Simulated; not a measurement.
## V_S (site 1) in SrAl2S4 (Cccm), charge −1

One charge state (−1) of a vacancy in SrAl2S4 (Cccm), run in a cell of 56 host atoms with 1 S taken out.

Program: an electronic-structure code. Level of theory: plane-wave PAW DFT, PBEsol; relaxation and single points of a defect supercell at fixed charge in a uniform background. Results are calculated unless marked as measured.

## 1. Starting point

The cell holds 55 atoms: 8 Sr, 16 Al and 31 S. Cell: a = 14.695 Å, b = 11.978 Å, c = 11.937 Å, α = 75.8°, β = 52.2°, γ = 52.0°. It derives from SrAl2S4 (space group Cccm). Nearest the centre at fractional (0.324, 0.676, 0.591): Al13 at 2.25 Å, Al10 at 2.29 Å, Sr2 at 3.07 Å, Sr6 at 3.07 Å, S29 at 3.27 Å, S28 at 3.42 Å, S30 at 3.63 Å, Al12 at 3.71 Å. The cell carries charge −1.

Screening for the image-charge correction: ε∞ = (5.15, 4.65, 4.64), ε0 = (9.32, 8.46, 7.92), computed on the host (DFPT, PBEsol).

The cell's shortest repeat is 11.8 Å.

The total moment is held at 1 μB.

## 2. Relaxing the atoms, PBEsol

Each atom starts 0.05 Å or so off its site in a random direction: a symmetric start keeps its symmetry, and would miss off-centre moves and Jahn–Teller distortions. Forces are taken at the zone centre alone. The cell holds 1 electron more than the neutral one, with a uniform background that keeps it neutral on the whole. The electron count is odd, so at least one spin is unpaired; this run locks the moment at 1 μB.

Input file qm1_M1.relax/input.yaml:

```yaml
crystal:
  lattice:
    - [0.0, 10.36681639, 10.41477586]
    - [5.91708552, 0.0, 10.41477586]
    - [5.91708552, 10.36681639, 0.0]
  atoms:
    - { symbol: Sr, position: [0.375, 0.875, 0.125] }
    - { symbol: Sr, position: [0.375, 0.875, 0.625] }
    - { symbol: Sr, position: [0.875, 0.375, 0.125] }
    - { symbol: Sr, position: [0.875, 0.375, 0.625] }
    - { symbol: Sr, position: [0.125, 0.625, 0.375] }
    - { symbol: Sr, position: [0.125, 0.625, 0.875] }
    - { symbol: Sr, position: [0.625, 0.125, 0.375] }
    - { symbol: Sr, position: [0.625, 0.125, 0.875] }
    - { symbol: Al, position: [0.11860937, 0.88139063, 0.11981373] }
    - { symbol: Al, position: [0.11860937, 0.88139063, 0.61981373] }
    - { symbol: Al, position: [0.61860937, 0.38139063, 0.11981373] }
    - { symbol: Al, position: [0.61860937, 0.38139063, 0.61981373] }
    - { symbol: Al, position: [0.38139063, 0.61860937, 0.38018627] }
    - { symbol: Al, position: [0.38139063, 0.61860937, 0.88018627] }
    - { symbol: Al, position: [0.88139063, 0.11860937, 0.38018627] }
    - { symbol: Al, position: [0.88139063, 0.11860937, 0.88018627] }
    - { symbol: Al, position: [0.36981373, 0.13018627, 0.36860937] }
    - { symbol: Al, position: [0.36981373, 0.13018627, 0.86860937] }
    - { symbol: Al, position: [0.86981373, 0.63018627, 0.36860937] }
    - { symbol: Al, position: [0.86981373, 0.63018627, 0.86860937] }
    - { symbol: Al, position: [0.13018627, 0.36981373, 0.13139063] }
    - { symbol: Al, position: [0.13018627, 0.36981373, 0.63139063] }
    - { symbol: Al, position: [0.63018627, 0.86981373, 0.13139063] }
    - { symbol: Al, position: [0.63018627, 0.86981373, 0.63139063] }
    - { symbol: S, position: [0.32363618, 0.67636382, 0.09106715] }
    - { symbol: S, position: [0.32363618, 0.67636382, 0.59106715] }
    - { symbol: S, position: [0.82363618, 0.17636382, 0.09106715] }
    - { symbol: S, position: [0.82363618, 0.17636382, 0.59106715] }
    - { symbol: S, position: [0.17636382, 0.82363618, 0.40893285] }
    - { symbol: S, position: [0.17636382, 0.82363618, 0.90893285] }
    - { symbol: S, position: [0.67636382, 0.32363618, 0.40893285] }
    - { symbol: S, position: [0.67636382, 0.32363618, 0.90893285] }
    - { symbol: S, position: [0.34106715, 0.15893285, 0.07363618] }
    - { symbol: S, position: [0.34106715, 0.15893285, 0.57363618] }
    - { symbol: S, position: [0.84106715, 0.65893285, 0.07363618] }
    - { symbol: S, position: [0.84106715, 0.65893285, 0.57363618] }
    - { symbol: S, position: [0.15893285, 0.34106715, 0.42636382] }
    - { symbol: S, position: [0.15893285, 0.34106715, 0.92636382] }
    - { symbol: S, position: [0.65893285, 0.84106715, 0.42636382] }
    - { symbol: S, position: [0.65893285, 0.84106715, 0.92636382] }
    - { symbol: S, position: [0.41743095, 0.91743095, 0.33256905] }
    - { symbol: S, position: [0.41743095, 0.91743095, 0.83256905] }
    - { symbol: S, position: [0.91743095, 0.41743095, 0.33256905] }
    - { symbol: S, position: [0.91743095, 0.41743095, 0.83256905] }
    - { symbol: S, position: [0.08256905, 0.08256905, 0.16743095] }
    - { symbol: S, position: [0.08256905, 0.08256905, 0.66743095] }
    - { symbol: S, position: [0.58256905, 0.58256905, 0.16743095] }
    - { symbol: S, position: [0.58256905, 0.58256905, 0.66743095] }
    - { symbol: S, position: [0.08256905, 0.58256905, 0.16743095] }
    - { symbol: S, position: [0.08256905, 0.58256905, 0.66743095] }
    - { symbol: S, position: [0.58256905, 0.08256905, 0.16743095] }
    - { symbol: S, position: [0.58256905, 0.08256905, 0.66743095] }
    - { symbol: S, position: [0.41743095, 0.41743095, 0.33256905] }
    - { symbol: S, position: [0.41743095, 0.41743095, 0.83256905] }
    - { symbol: S, position: [0.91743095, 0.91743095, 0.33256905] }
    - { symbol: S, position: [0.91743095, 0.91743095, 0.83256905] }
  supercell: [1, 1, 1]
  defects: [{ vacancy: 25 }]
total_charge: -1
basis:
  ecutwfc: 420
  xc_grid: 2
hamiltonian:
  xc: pbesol
kpoints:
  mp_grid: { grid: [1, 1, 1] }
magnetization:
  spin_polarized: true
  initial_magnetization: 1
  spin_locking: { lock_magnetization: hard }
scf:
  occupations: { method: fixed }
  max_iter: 100
output:
  forces: true
  charged_corrections: { epsilon: [5.15, 4.65, 4.64], static_epsilon: [9.32, 8.46, 7.92] }
relax:
  f_tol: 0.02
  max_steps: 80
  random_displacement: { amplitude: 0.05, seed: 5740 }
checkpoint:
  write: "../qm1_M1.relax.run"
  compress: false
  write_wavefunctions: true
  write_every: 100000
```

Command:

```sh
$ dft run input.yaml --threads 4 --pin off --max-ram 6594MiB --backend cpu --events-out ev --progress --plain --runs-dir out
```

Numbers of over 12 decimals in the logs are rounded to 6 here.

Output:

```text
[... repeated set-up lines and file paths are left out, and long positions are rounded to six places ...]
Engine: dft, x86_64-unknown-linux-gnu
Pseudopotentials: kind: paw
Pseudopotential: Sr, paw, valence charge 10, recommended cutoff 420 eV (normal), Sr.paw
Pseudopotential: Al, paw, valence charge 3, recommended cutoff 420 eV (normal), Al.paw
Pseudopotential: S, paw, valence charge 6, recommended cutoff 420 eV (normal), S.paw
Functional definition: PBEsol
  exchange = pbesol_x
  correlation = pbesol_c
Crystal: 55 atoms, lattice volume = 1277.713 Å³
Basis set: ecut = 420 eV, 24919 PW (Γ), exchange–correlation on 200×162×160 points (8 copies of the dense FFT grid, shifted against one another)
Bands: 213, of which v1, the nominal top of the filled ones, is band 158 counted from 1 (157 counted from 0)
Symmetry: 1 space group operations
k-points: 1
Non-local potential: Sr, projectors of the file, l = 0: 3, l = 1: 2, l = 2: 2
Non-local potential: Al, projectors of the file, l = 0: 2, l = 1: 2, l = 2: 1
Non-local potential: S, projectors of the file, l = 0: 2, l = 1: 2, l = 2: 2
PAW form: soft (Blöchl's): semilocal exchange-correlation on the pseudo side does not see the compensation charge
PAW frozen core: Sr, regenerated for the run's functional, and the local potential with it (the file was generated under x = pbe(κ = 0.804, μ = 0.219515), c = pbe(β = 0.066725))
PAW frozen core: Al, regenerated for the run's functional, and the local potential with it (the file was generated under x = pbe(κ = 0.804, μ = 0.219515), c = pbe(β = 0.066725))
PAW frozen core: S, regenerated for the run's functional, and the local potential with it (the file was generated under x = pbe(κ = 0.804, μ = 0.219515), c = pbe(β = 0.066725))
PAW one-centre angular grid: Sr, 110 points (default); XC on 64 Gauss nodes
PAW one-centre angular grid: Al, 110 points (default); XC on 64 Gauss nodes
PAW one-centre angular grid: S, 110 points (default); XC on 64 Gauss nodes
Initial density: superposition of atomic densities (chi_scale 0.1, normalization cell, long waves kept (reshape's long-wave potential 0.10 eV rms))
Starting moments: Σ|m| = 1 μB on 55 of 55 sites
Initial wavefunctions: pseudopotential atomic-orbital guess
Functional: x = pbesol(κ = 0.804, μ = 0.123457), c = pbesol(β = 0.046)
SCF iter   1: F=—  HF=-63842.821393 eV  |F-HF|=—  |Δ(HF+E_count)|=         —  Δρ=1.78e-2 (↑1.77e-2 ↓1.78e-2)  dr2=2.84e1  dr2_m=1.61e-2  M=1.000 μB ∫|m|=1.006 μB  β_m=0.30  ethr=3.10e-3  ⟨swp⟩=10.0  Hψ=1972  notcnv=0  defer=106
preconditioner: auto → Resta (q_TF=auto, 2.160 Å⁻¹)  ε∞=4.0  [insulator: Δε(μ)=0.024 eV  Ē_g=9.543 eV  n_scr=192 (ndim 8)  ℏωp=16.5 eV  f_vac=0.000  ε∞_Penn≈4.0]
spin=Collinear: Resta preconditioning applied to the charge; magnetization (m = ρ↑ − ρ↓) channel mixes plain (no charge-response kernel on spin).
SCF iter   2: F=—  HF=-63837.596467 eV  |F-HF|=—  |Δ(HF+E_count)|=    5.22e0  Δρ=1.27e-2 (↑1.26e-2 ↓1.27e-2)  dr2=1.45e1  dr2_m=1.00e-2  M=1.000 μB ∫|m|=1.013 μB  β_m=0.65  ethr=3.10e-3  ⟨swp⟩=4.0  Hψ=761  notcnv=0  defer=104
SCF iter   3: F=—  HF=-63832.302242 eV  |F-HF|=—  |Δ(HF+E_count)|=    5.29e0  Δρ=2.34e-3 (↑2.34e-3 ↓2.08e-3)  dr2=3.33e-1  dr2_m=3.83e-3  M=1.000 μB ∫|m|=1.088 μB  β_m=0.80  ethr=3.10e-3  ⟨swp⟩=4.5  Hψ=892  notcnv=0  defer=105
SCF iter   4: F=—  HF=-63832.366428 eV  |F-HF|=—  |Δ(HF+E_count)|=   6.42e-2  Δρ=1.99e-3 (↑1.99e-3 ↓6.16e-4)  dr2=3.76e-1  dr2_m=9.87e-3  M=1.000 μB ∫|m|=1.108 μB  β_m=0.80  ethr=1.06e-4  ⟨swp⟩=5.5  Hψ=658  notcnv=0  defer=107
SCF iter   5: F=—  HF=-63832.337426 eV  |F-HF|=—  |Δ(HF+E_count)|=   2.90e-2  Δρ=7.34e-4 (↑7.34e-4 ↓3.11e-4)  dr2=4.20e-2  dr2_m=1.24e-3  M=1.000 μB ∫|m|=1.106 μB  β_m=0.90  ethr=1.06e-4  ⟨swp⟩=3.5  Hψ=471  notcnv=0  defer=107
SCF iter   6: F=—  HF=-63832.343702 eV  |F-HF|=—  |Δ(HF+E_count)|=   6.28e-3  Δρ=1.62e-4 (↑1.62e-4 ↓1.42e-4)  dr2=3.95e-3  dr2_m=1.58e-5  M=1.000 μB ∫|m|=1.113 μB  β_m=0.95  ethr=1.33e-5  ⟨swp⟩=4.0  Hψ=563  notcnv=0  defer=107
SCF iter   7: F=—  HF=-63832.347586 eV  |F-HF|=—  |Δ(HF+E_count)|=   3.88e-3  Δρ=1.34e-4 (↑1.34e-4 ↓5.88e-5)  dr2=1.72e-3  dr2_m=4.66e-5  M=1.000 μB ∫|m|=1.115 μB  β_m=0.97  ethr=1.25e-6  ⟨swp⟩=3.5  Hψ=620  notcnv=0  defer=107
SCF iter   8: F=—  HF=-63832.347995 eV  |F-HF|=—  |Δ(HF+E_count)|=   4.10e-4  Δρ=3.79e-5 (↑3.79e-5 ↓2.93e-5)  dr2=1.48e-4  dr2_m=1.86e-6  M=1.000 μB ∫|m|=1.115 μB  β_m=0.92  ethr=5.47e-7  ⟨swp⟩=3.0  Hψ=481  notcnv=0  defer=107
SCF iter   9: F=—  HF=-63832.348134 eV  |F-HF|=—  |Δ(HF+E_count)|=   1.38e-4  Δρ=5.12e-5 (↑5.12e-5 ↓9.18e-6)  dr2=2.02e-4  dr2_m=7.35e-6  M=1.000 μB ∫|m|=1.114 μB  β_m=0.92  ethr=4.71e-8  ⟨swp⟩=2.5  Hψ=517  notcnv=0  defer=107
SCF iter  10: F=—  HF=-63832.348162 eV  |F-HF|=—  |Δ(HF+E_count)|=   2.82e-5  Δρ=2.14e-5 (↑2.14e-5 ↓5.13e-6)  dr2=4.02e-5  dr2_m=1.20e-6  M=1.000 μB ∫|m|=1.114 μB  β_m=0.96  ethr=4.71e-8  ⟨swp⟩=2.5  Hψ=477  notcnv=0  defer=107
SCF iter  11: F=-63832.348166 eV  HF=-63832.348166 eV  |F-HF|=2.11e-7  |Δ(HF+E_count)|=   3.73e-6  Δρ=2.73e-6 (↑2.73e-6 ↓2.07e-6)  dr2=6.46e-7  dr2_m=1.09e-8  M=1.000 μB ∫|m|=1.114 μB  ethr=3.17e-9  ⟨swp⟩=6.0  Hψ=1275  notcnv=0
SCF 1 converged in 11 iterations: F = -63832.348166 eV  dr2 = 6.46e-7
  greatest PAW one-centre occupation: 0.986 electrons in one spin orbital (limit 2), on the Sr atom at site 3 (counted from 0), in its partial waves of l = 0
relax step   1: F+E_penalty+E_count = -63832.34816560 eV  Δ(F+E_penalty+E_count) = +0.000e0 eV  max|allowed force component| = 1.572e0 eV/Å  Δτ_max = 0.0000 Å  (11 SCF iters, dr2 threshold 1.00e-5 eV, accepted)
[... the SCF cycles and remarks between the steps are left out from here to the last step ...]
relax step   2: F+E_penalty+E_count = -63833.27186099 eV  Δ(F+E_penalty+E_count) = -9.237e-1 eV  max|allowed force component| = 6.781e-1 eV/Å  Δτ_max = 0.1963 Å  (7 SCF iters, dr2 threshold 1.00e-4 eV, accepted)
relax step   3: F+E_penalty+E_count = -63833.54558053 eV  Δ(F+E_penalty+E_count) = -2.737e-1 eV  max|allowed force component| = 2.345e-1 eV/Å  Δτ_max = 0.1948 Å  (6 SCF iters, dr2 threshold 2.87e-5 eV, accepted)
relax step   4: F+E_penalty+E_count = -63833.57289785 eV  Δ(F+E_penalty+E_count) = -2.732e-2 eV  max|allowed force component| = 9.904e-2 eV/Å  Δτ_max = 0.0443 Å  (5 SCF iters, dr2 threshold 6.58e-6 eV, accepted)
relax step   5: F+E_penalty+E_count = -63833.57403351 eV  Δ(F+E_penalty+E_count) = -1.136e-3 eV  max|allowed force component| = 7.592e-2 eV/Å  Δτ_max = 0.1045 Å  (7 SCF iters, dr2 threshold 1.17e-6 eV, accepted)
relax step   6: F+E_penalty+E_count = -63833.58237133 eV  Δ(F+E_penalty+E_count) = -8.338e-3 eV  max|allowed force component| = 1.976e-2 eV/Å  Δτ_max = 0.0502 Å  (6 SCF iters, dr2 threshold 1.03e-6 eV, accepted)
relax step   7: F+E_penalty+E_count = -63833.58237149 eV  Δ(F+E_penalty+E_count) = -1.613e-7 eV  max|allowed force component| = 1.975e-2 eV/Å  Δτ_max = 0.0000 Å  (3 SCF iters, accepted)
relax step   8: F+E_penalty+E_count = -63833.58314760 eV  Δ(F+E_penalty+E_count) = -7.761e-4 eV  max|allowed force component| = 1.707e-2 eV/Å  Δτ_max = 0.0077 Å  (6 SCF iters, accepted)
relax step   9: F+E_penalty+E_count = -63833.58389338 eV  Δ(F+E_penalty+E_count) = -7.458e-4 eV  max|allowed force component| = 1.485e-2 eV/Å  Δτ_max = 0.0125 Å  (7 SCF iters, accepted)
relax step  10: F+E_penalty+E_count = -63833.58530242 eV  Δ(F+E_penalty+E_count) = -1.409e-3 eV  max|allowed force component| = 3.209e-2 eV/Å  Δτ_max = 0.0616 Å  (8 SCF iters, accepted)
relax step  11: F+E_penalty+E_count = -63833.57704390 eV  Δ(F+E_penalty+E_count) = +8.259e-3 eV  max|allowed force component| = 1.728e-1 eV/Å  Δτ_max = 0.0666 Å  (6 SCF iters, dr2 threshold 7.79e-7 eV, rejected (line search))
relax step  12: F+E_penalty+E_count = -63833.58720468 eV  Δ(F+E_penalty+E_count) = -1.902e-3 eV  max|allowed force component| = 2.891e-2 eV/Å  Δτ_max = 0.0333 Å  (7 SCF iters, accepted)
relax step  13: F+E_penalty+E_count = -63833.58418902 eV  Δ(F+E_penalty+E_count) = +3.016e-3 eV  max|allowed force component| = 9.883e-2 eV/Å  Δτ_max = 0.0317 Å  (6 SCF iters, dr2 threshold 6.79e-7 eV, rejected (line search))
SCF iter   1: F=—  HF=-63833.588442 eV  |F-HF|=—  |Δ(HF+E_count)|=         —  Δρ=3.22e-4 (↑3.22e-4 ↓3.11e-4)  dr2=8.52e-3  dr2_m=3.76e-5  M=1.000 μB ∫|m|=1.103 μB  β_m=0.30  ethr=2.61e-5  ⟨swp⟩=6.0  Hψ=932  notcnv=0  defer=107
SCF iter   2: F=—  HF=-63833.587266 eV  |F-HF|=—  |Δ(HF+E_count)|=   1.18e-3  Δρ=2.22e-4 (↑2.22e-4 ↓2.15e-4)  dr2=3.57e-3  dr2_m=2.19e-5  M=1.000 μB ∫|m|=1.103 μB  β_m=0.58  ethr=2.70e-6  ⟨swp⟩=2.0  Hψ=707  notcnv=0  defer=107
SCF iter   3: F=—  HF=-63833.586343 eV  |F-HF|=—  |Δ(HF+E_count)|=   9.23e-4  Δρ=4.64e-5 (↑4.64e-5 ↓4.39e-5)  dr2=9.24e-5  dr2_m=1.80e-6  M=1.000 μB ∫|m|=1.103 μB  β_m=0.72  ethr=1.13e-6  ⟨swp⟩=2.0  Hψ=616  notcnv=0  defer=107
SCF iter   4: F=—  HF=-63833.587556 eV  |F-HF|=—  |Δ(HF+E_count)|=   1.21e-3  Δρ=1.01e-5 (↑1.01e-5 ↓9.18e-6)  dr2=5.90e-6  dr2_m=1.22e-7  M=1.000 μB ∫|m|=1.104 μB  β_m=0.77  ethr=2.93e-8  ⟨swp⟩=3.0  Hψ=633  notcnv=0  defer=103
SCF iter   5: F=—  HF=-63833.587558 eV  |F-HF|=—  |Δ(HF+E_count)|=   1.26e-6  Δρ=3.06e-6 (↑3.06e-6 ↓2.78e-6)  dr2=5.87e-7  dr2_m=7.91e-9  M=1.000 μB ∫|m|=1.104 μB  β_m=0.89  ethr=1.87e-9  ⟨swp⟩=2.5  Hψ=628  notcnv=0  defer=103
SCF iter   6: F=—  HF=-63833.587558 eV  |F-HF|=—  |Δ(HF+E_count)|=   3.74e-7  Δρ=9.14e-7 (↑9.14e-7 ↓9.01e-7)  dr2=1.04e-7  dr2_m=1.75e-10  M=1.000 μB ∫|m|=1.104 μB  β_m=0.88  ethr=3.17e-11  ⟨swp⟩=5.0  Hψ=1365  notcnv=0
SCF iter   7: F=-63833.587558 eV  HF=-63833.587558 eV  |F-HF|=9.32e-9  |Δ(HF+E_count)|=   4.34e-8  Δρ=3.09e-7 (↑3.09e-7 ↓2.99e-7)  dr2=1.06e-8  dr2_m=8.09e-11  M=1.000 μB ∫|m|=1.104 μB  ethr=3.17e-11  ⟨swp⟩=4.0  Hψ=1048  notcnv=0
SCF 14 converged in 7 iterations: F = -63833.587558 eV  dr2 = 1.06e-8
relax step  14: F+E_penalty+E_count = -63833.58755796 eV  Δ(F+E_penalty+E_count) = -3.533e-4 eV  max|allowed force component| = 1.336e-2 eV/Å  Δτ_max = 0.0107 Å  (7 SCF iters, accepted)
NSCF: frozen V_eff on 1 k-points
the band table was solved once a step of the walk had ended and its energy, with any forces and stress, was formed, with the checks that follow a solve (2395 applications of the Hamiltonian). They found nothing against the state; [...]
SCF converged after 7 iterations
Stability checked in part: among states of this total moment the steps that led to this state did not find it unstable. No probe was made; neither looks for a lower state of another moment (fixed_total_moment; see scf.lower_state_search)
Magnetization: 1.0000 μB (158.0000 up, 157.0000 down)
Absolute magnetization: 1.1045 μB (∫|ρ↑−ρ↓|, with the PAW one-centre terms)
Spin contamination: 0.0053 ħ² per cell (⟨S²⟩ above its minimum at these occupations)
Per-site moments (μB) at R_I (Å): [(0.00141362, 1.236350), (0.021926, 1.245777), (0.000734614, 1.255898), [... 52 left out ...]
Free energy (F): -63833.587558 eV
Harris-Foulkes:  -63833.587558 eV  (|F-HF|=9.32e-9)
Internal energy: -63833.587558 eV  (E = F + TS)
E sigma→0 (E₀):  -63833.587558 eV
Fermi energy:    7.267636 (↑ 7.267636, ↓ 5.487259) eV
--- Per-component energies (eV) ---
  E_band       = -1015.242278
  E_kinetic    = 5681.630984
  E_local      = -10353.856873  (includes V_loc(G=0)·N_el)
  E_nonlocal   = 2675.820614
  E_hartree    = 3015.185150
  E_xc         = -5010.246304
  E_vxc        = -4501.903899  (∫ρ·V_xc dr)
  E_paw        = -46543.341611  (= ΣΔE_a)
  E_vpaw       = -547.303298  (= ΣTr[D̂ρ^β])
  E_aug_tail   = -0.000001  (compensation charges beyond the density's cutoff)
  E_ewald      = -13302.080950
  E_core_change = 3.301432  (= ΣΔE_core)
  E_smearing   = -0.000000  (= −TS)
  E_closure    = -0.000000  (closes the sum)
  E_deformation_potential = -12.107045  (in the stress; not in F)
  Σ components = -63833.587558   (vs F -63833.587558, Δ=0.00e0)
--- Forces (eV/Å), atoms counted from 1 ---
  atom   1  Sr     0.00285397     0.00759350     0.00169874
  atom   2  Sr    -0.00023556    -0.00083590    -0.00097434
  [... 3 atoms left out ...]
  atom   6  Sr    -0.00025251    -0.00160599    -0.00364239
  [... 3 atoms left out ...]
  atom  10  Al    -0.00007826    -0.00895723     0.00213531
  [... 1 atom left out ...]
  atom  12  Al    -0.00275462    -0.00017932     0.00041443
  atom  13  Al     0.00240091    -0.01335987     0.00155014
  [... 14 atoms left out ...]
  atom  28  S     -0.00298997     0.00902029    -0.00059546
  atom  29  S     -0.00253327    -0.00296770     0.00028942
  atom  30  S      0.00126307    -0.00040753     0.00022874
  [... 14 atoms left out ...]
  atom  45  S     -0.00730438     0.00582322    -0.00424031
  [... 9 atoms left out ...]
  atom  55  S     -0.00482832     0.00386526     0.00249293
  max |Σ_I F_I| component: 1.38e-5 eV/Å
--- Charged-cell corrections in eV (Makov–Payne, q = -1.000 e, ε = [9.320, 8.460, 7.920]) ---
  F (periodic)     = -63833.587558  (uncorrected; the corrections below are reported, never added to it)
  E_corr1          = +0.223219  (monopole, q²α_M/2ε̄L, of the cell on which ε is isotropic)
  F Makov-Payne    = -63833.364339  (F + E_corr1; no measured alignment; for a localised charge, not one spread in a band: unchecked)
  no potential alignment in this run, which stands beside a crystal: run the host's input off dft write-host-input, and read the two finished runs by dft place-levels (neither reads a slab, a wire or a sheet, whose cell leaves a vacuum)
--- Band table (eV) ---
  k-point 0 ↑: bands = ["-29.3583", "-29.3283", "-29.2766", "-29.2504", [... 205 left out ...] "10.4152", "10.4380", "10.4460", "10.5007"]
  k-point 0 ↓: bands = ["-29.3541", "-29.3259", "-29.2632", "-29.2464", [... 205 left out ...] "10.4300", "10.4513", "10.4624", "10.5227"]
--- Relaxed structure (14 steps of the walk, 12 accepted, 0 SCFs on fresh bases) ---
  F+E_penalty+E_count = -63833.58755796 eV   max|allowed force component| = 1.336e-2 eV/Å
  atoms:
    - { symbol: Sr, position: [0.373220, 0.865690, 0.136687] }
    - { symbol: Sr, position: [0.362684, 0.884305, 0.628754] }
    [... 3 atoms left out ...]
    - { symbol: Sr, position: [0.128080, 0.629872, 0.862655] }
    [... 3 atoms left out ...]
    - { symbol: Al, position: [0.142765, 0.866694, 0.619101] }
    [... 1 atom left out ...]
    - { symbol: Al, position: [0.618138, 0.381290, 0.615752] }
    - { symbol: Al, position: [0.376957, 0.605139, 0.422054] }
    [... 14 atoms left out ...]
    - { symbol: S, position: [0.181668, 0.814873, 0.414728] }
    - { symbol: S, position: [0.175211, 0.824772, 0.905342] }
    - { symbol: S, position: [0.677069, 0.321672, 0.405431] }
    [... 14 atoms left out ...]
    - { symbol: S, position: [0.075968, 0.095546, 0.667092] }
    [... 9 atoms left out ...]
    - { symbol: S, position: [0.919510, 0.920524, 0.828900] }
```

Elapsed: 53 s, on 4 threads of AMD EPYC 9R45, shared host; peak memory 2 GiB; 3.3 min of CPU time.

(Continued in part 2 of 2.)

[Logs are printed without paths, hosts, clocks, repeated set-up lines and the standing remarks that a program may print on its own settings, such as how far it seeks lower states.]

[Hosts, paths, dates, database ids (printed as entryN), source tags and the programs' standing remarks are cut or masked in the printed files.]

[A defect's name tells the site on which it was built; relaxed atoms can leave that site.]

[For some hosts the program warned that the k-mesh of the response run may be too coarse for force constants and the static dielectric constant; such warnings are not shown here.]
